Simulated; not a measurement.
# GaN (P6_3mc):H_N, thermodynamic levels from a 72-atom cell

Charge states of H_N in GaN (P6_3mc), set against the band edges. Model: a cell of 72 host atoms with 1 N taken out and 1 H put in.

Program: an electronic-structure code. Level of theory: place-levels on r2SCAN runs: charge-transition levels and formation energies with image-charge correction and potential alignment at the atomic sites; PAW set soft_1. Results are calculated unless marked as measured.

The experiments to compare with:

“Vacancy defect in bulk and at (10overline10) surface of GaN: A combined first-principles theoretical and experimental analysis” (2017, arxiv:1710.05670) quotes from earlier work for GaN, wurtzite (bulk w-GaN, literature, 300 K): band gap (direct gap at Gamma) 3.4 eV [Rounded room-temperature literature value quoted in passing in the theory part].

### 1. Set-up

The cell holds 72 atoms: 36 Ga, 35 N and 1 H. Cell: a = 9.550 Å, b = 9.550 Å, c = 10.368 Å, α = 90.0°, β = 90.0°, γ = 120.0°. It derives from GaN (space group P6_3mc). Nearest the centre at fractional (0.556, 0.444, 0.438): H35 at 0.00 Å, Ga26 at 1.95 Å, Ga58 at 1.95 Å, Ga34 at 1.95 Å, Ga33 at 1.95 Å, N28 at 3.18 Å, N32 at 3.18 Å, N60 at 3.18 Å.

Coordinates:

```xyz
72
Lattice="9.5498 0.0000 0.0000 -4.7749 8.2704 0.0000 0.0000 0.0000 10.3677" Properties=species:S:1:pos:R:3 pbc="T T T"
Ga    1.5916    0.9189    2.5873
Ga    0.0000    1.8379    5.1792
N     1.5916    0.9189    4.5405
N     0.0000    1.8379    1.9486
Ga    1.5916    0.9189    7.7711
Ga    0.0000    1.8379   10.3630
N     1.5916    0.9189    9.7243
N     0.0000    1.8379    7.1324
Ga    0.0000    3.6757    2.5873
Ga   -1.5916    4.5947    5.1792
N     0.0000    3.6757    4.5405
N    -1.5916    4.5947    1.9486
Ga    0.0000    3.6757    7.7711
Ga   -1.5916    4.5947   10.3630
N     0.0000    3.6757    9.7243
N    -1.5916    4.5947    7.1324
Ga   -1.5916    6.4325    2.5873
Ga   -3.1833    7.3515    5.1792
N    -1.5916    6.4325    4.5405
N    -3.1833    7.3515    1.9486
Ga   -1.5916    6.4325    7.7711
Ga   -3.1833    7.3515   10.3630
N    -1.5916    6.4325    9.7243
N    -3.1833    7.3515    7.1324
Ga    4.7749    0.9189    2.5873
Ga    3.1833    1.8379    5.1792
N     4.7749    0.9189    4.5405
N     3.1833    1.8379    1.9486
Ga    4.7749    0.9189    7.7711
Ga    3.1833    1.8379   10.3630
N     4.7749    0.9189    9.7243
N     3.1833    1.8379    7.1324
Ga    3.1833    3.6757    2.5873
Ga    1.5916    4.5947    5.1792
H     3.1833    3.6757    4.5405
N     1.5916    4.5947    1.9486
Ga    3.1833    3.6757    7.7711
Ga    1.5916    4.5947   10.3630
N     3.1833    3.6757    9.7243
N     1.5916    4.5947    7.1324
Ga    1.5916    6.4325    2.5873
Ga    0.0000    7.3515    5.1792
N     1.5916    6.4325    4.5405
N     0.0000    7.3515    1.9486
Ga    1.5916    6.4325    7.7711
Ga    0.0000    7.3515   10.3630
N     1.5916    6.4325    9.7243
N     0.0000    7.3515    7.1324
Ga    7.9582    0.9189    2.5873
Ga    6.3665    1.8379    5.1792
N     7.9582    0.9189    4.5405
N     6.3665    1.8379    1.9486
Ga    7.9582    0.9189    7.7711
Ga    6.3665    1.8379   10.3630
N     7.9582    0.9189    9.7243
N     6.3665    1.8379    7.1324
Ga    6.3665    3.6757    2.5873
Ga    4.7749    4.5947    5.1792
N     6.3665    3.6757    4.5405
N     4.7749    4.5947    1.9486
Ga    6.3665    3.6757    7.7711
Ga    4.7749    4.5947   10.3630
N     6.3665    3.6757    9.7243
N     4.7749    4.5947    7.1324
Ga    4.7749    6.4325    2.5873
Ga    3.1833    7.3515    5.1792
N     4.7749    6.4325    4.5405
N     3.1833    7.3515    1.9486
Ga    4.7749    6.4325    7.7711
Ga    3.1833    7.3515   10.3630
N     4.7749    6.4325    9.7243
N     3.1833    7.3515    7.1324
```

Known beforehand: the electronic dielectric constant, (5.83, 5.83, 6.02), and the static one, (10.10, 10.10, 11.19), computed on the host (DFPT, PBEsol, on the r2SCAN cell), and a cell off the functional's own equilibrium shifts the ionic part.

The cell's shortest repeat is 9.5 Å.

### 2. What was run first

A transition level is the Fermi level at which two charge states cost the same, so each charge needs its own total energy, at its own relaxed structure.

Each atom starts 0.05 Å or so off its site in a random direction: a symmetric start keeps its symmetry, and would miss off-centre moves and Jahn–Teller distortions. Forces are taken at one point at (¼, ¼, ¼). The cell holds 1 electron more than the neutral one, with a uniform background that keeps it neutral on the whole. The electron count is odd, so at least one spin is unpaired; this run locks the moment at 1 μB.

The sampling was tested on the host first: at the k-points planned (1x1x1 shifted 0.25 0.25 0.25) its energy lies -0.023 eV an atom from the dense-mesh value, a large miss, so this sampling is coarse for the host.

One of the inputs; charge, spin and start change from state to state.

File qm1_M1.relax/input.yaml:

```yaml
crystal:
  lattice:
    - [3.18327254, 0.0, 0.0]
    - [-1.59163627, 2.75679489, 0.0]
    - [0.0, 0.0, 5.18383161]
  atoms:
    - { symbol: Ga, position: [0.66666667, 0.33333333, 0.49910624] }
    - { symbol: Ga, position: [0.33333333, 0.66666667, 0.99910624] }
    - { symbol: "N", position: [0.66666667, 0.33333333, 0.87589376] }
    - { symbol: "N", position: [0.33333333, 0.66666667, 0.37589376] }
  supercell: [3, 3, 2]
  defects: [{ substitution: { at: 34, symbol: H } }]
total_charge: -1
basis:
  ecutwfc: 500
  xc_grid: 2
hamiltonian:
  xc: r2scan
  pseudopotentials: { kind: paw, paw: { folder: soft_1 } }
kpoints:
  mp_grid: { grid: [1, 1, 1], shift: [0.25, 0.25, 0.25] }
magnetization:
  spin_polarized: true
  initial_magnetization: 1
  spin_locking: { lock_magnetization: hard }
scf:
  occupations: { method: fixed }
  max_iter: 80
output:
  forces: true
  charged_corrections: { epsilon: [5.83, 5.83, 6.02], static_epsilon: [10.1, 10.1, 11.19] }
relax:
  f_tol: 0.02
  max_steps: 80
  random_displacement: { amplitude: 0.05, seed: 1446 }
checkpoint:
  write: "../qm1_M1.relax.run"
  compress: false
  write_wavefunctions: true
  write_every: 100000
```

Run with:

```console
dft run input.yaml --threads 4 --pin off --max-ram 15073MiB --backend cpu --events-out ev --progress --plain --runs-dir out
```

Defect states can disperse in a cell of this size, so the energy is taken again at a 2×2×2 shifted mesh, on the relaxed structure.

The run of this state that the levels use, under r2SCAN:

File qm1_M1.point/input.yaml:

```yaml
crystal:
  checkpoint: "../qm1_M1.relax.run"
  host: checkpoint
total_charge: -1
basis:
  ecutwfc: 500
  xc_grid: 2
hamiltonian:
  xc: r2scan
  pseudopotentials: { kind: paw, paw: { folder: soft_1 } }
kpoints:
  mp_grid: { grid: [2, 2, 2], shift: [0.5, 0.5, 0.5] }
magnetization:
  spin_polarized: true
  initial_magnetization: 1
  spin_locking: { lock_magnetization: hard }
scf:
  occupations: { method: fermi_dirac, width: 0.01 }
  max_iter: 80
output:
  forces: true
  eigenvalues: true
  charged_corrections:
    epsilon: [5.83, 5.83, 6.02]
    static_epsilon: [10.1, 10.1, 11.19]
    defect_position: [0.555556, 0.444444, 0.437947]
  eigenstates: { localisation: true }
  populations: true
  efg: {}
checkpoint:
  read: "../qm1_M1.relax.run"
  write: "../qm1_M1.point.run"
  compress: false
  write_wavefunctions: false
  write_every: 100000
```

Relaxations under r2SCAN at one point at (¼, ¼, ¼); times on 4 threads of Arm Neoverse V2, shared host:

```
charge  moment (μB)  occupations    outcome  steps  largest displacement against the far atoms (Å)     time
    −1            1        fixed  converged     14                                            1.02   14 min
     0            0        fixed  converged     12                                            1.16  5.4 min
    +1            1        fixed  converged     11                                            0.66   12 min
    +2            0        fixed  converged      9                                            0.33    4 min
    +3            1        fixed  converged     10                                            0.31   11 min
```

Single points under r2SCAN at a 2×2×2 shifted mesh; times on 4 threads of Arm Neoverse V2, shared host:

```
charge  moment (μB)  occupations    outcome     time
    −1            1  fermi-dirac  converged  6.4 min
     0            0  fermi-dirac  converged  2.8 min
    +1            1  fermi-dirac  converged  6.6 min
    +2            0  fermi-dirac  converged  2.7 min
    +3            1  fermi-dirac  converged  6.4 min
```

Distances (Å) from H35 to the nearest atoms after relaxation with r2SCAN:

```
charge  moment (μB)       1.       2.       3.       4.      5.       6.
    −1            1  Ga 1.65  Ga 1.69  Ga 2.33   N 2.42  N 2.52  Ga 2.70
     0            0  Ga 1.64  Ga 1.71   N 2.52   N 2.55  N 2.59   N 2.62
    +1            1  Ga 1.75  Ga 1.80  Ga 2.42  Ga 2.55  N 2.66   N 2.73
    +2            0  Ga 1.95  Ga 2.08  Ga 2.21  Ga 2.44  N 3.00   N 3.06
    +3            1  Ga 1.94  Ga 2.13  Ga 2.19  Ga 2.40  N 3.01   N 3.08
```

(Part 1 of 3 ends here.)

[Logs are printed without paths, hosts, clocks, repeated set-up lines and the standing remarks that a program may print on its own settings, such as how far it seeks lower states.]

[Hosts, paths, dates, database ids (printed as entryN), source tags and the programs' standing remarks are cut or masked in the printed files.]

[Where a table of states has a column of steps, it counts the stored structures, which are thinned; the runs took as many ionic steps or more.]

[A defect's name tells the site on which it was built; relaxed atoms can leave that site.]

[For some hosts the program warned that the k-mesh of the response run may be too coarse for force constants and the static dielectric constant; such warnings are not shown here.]
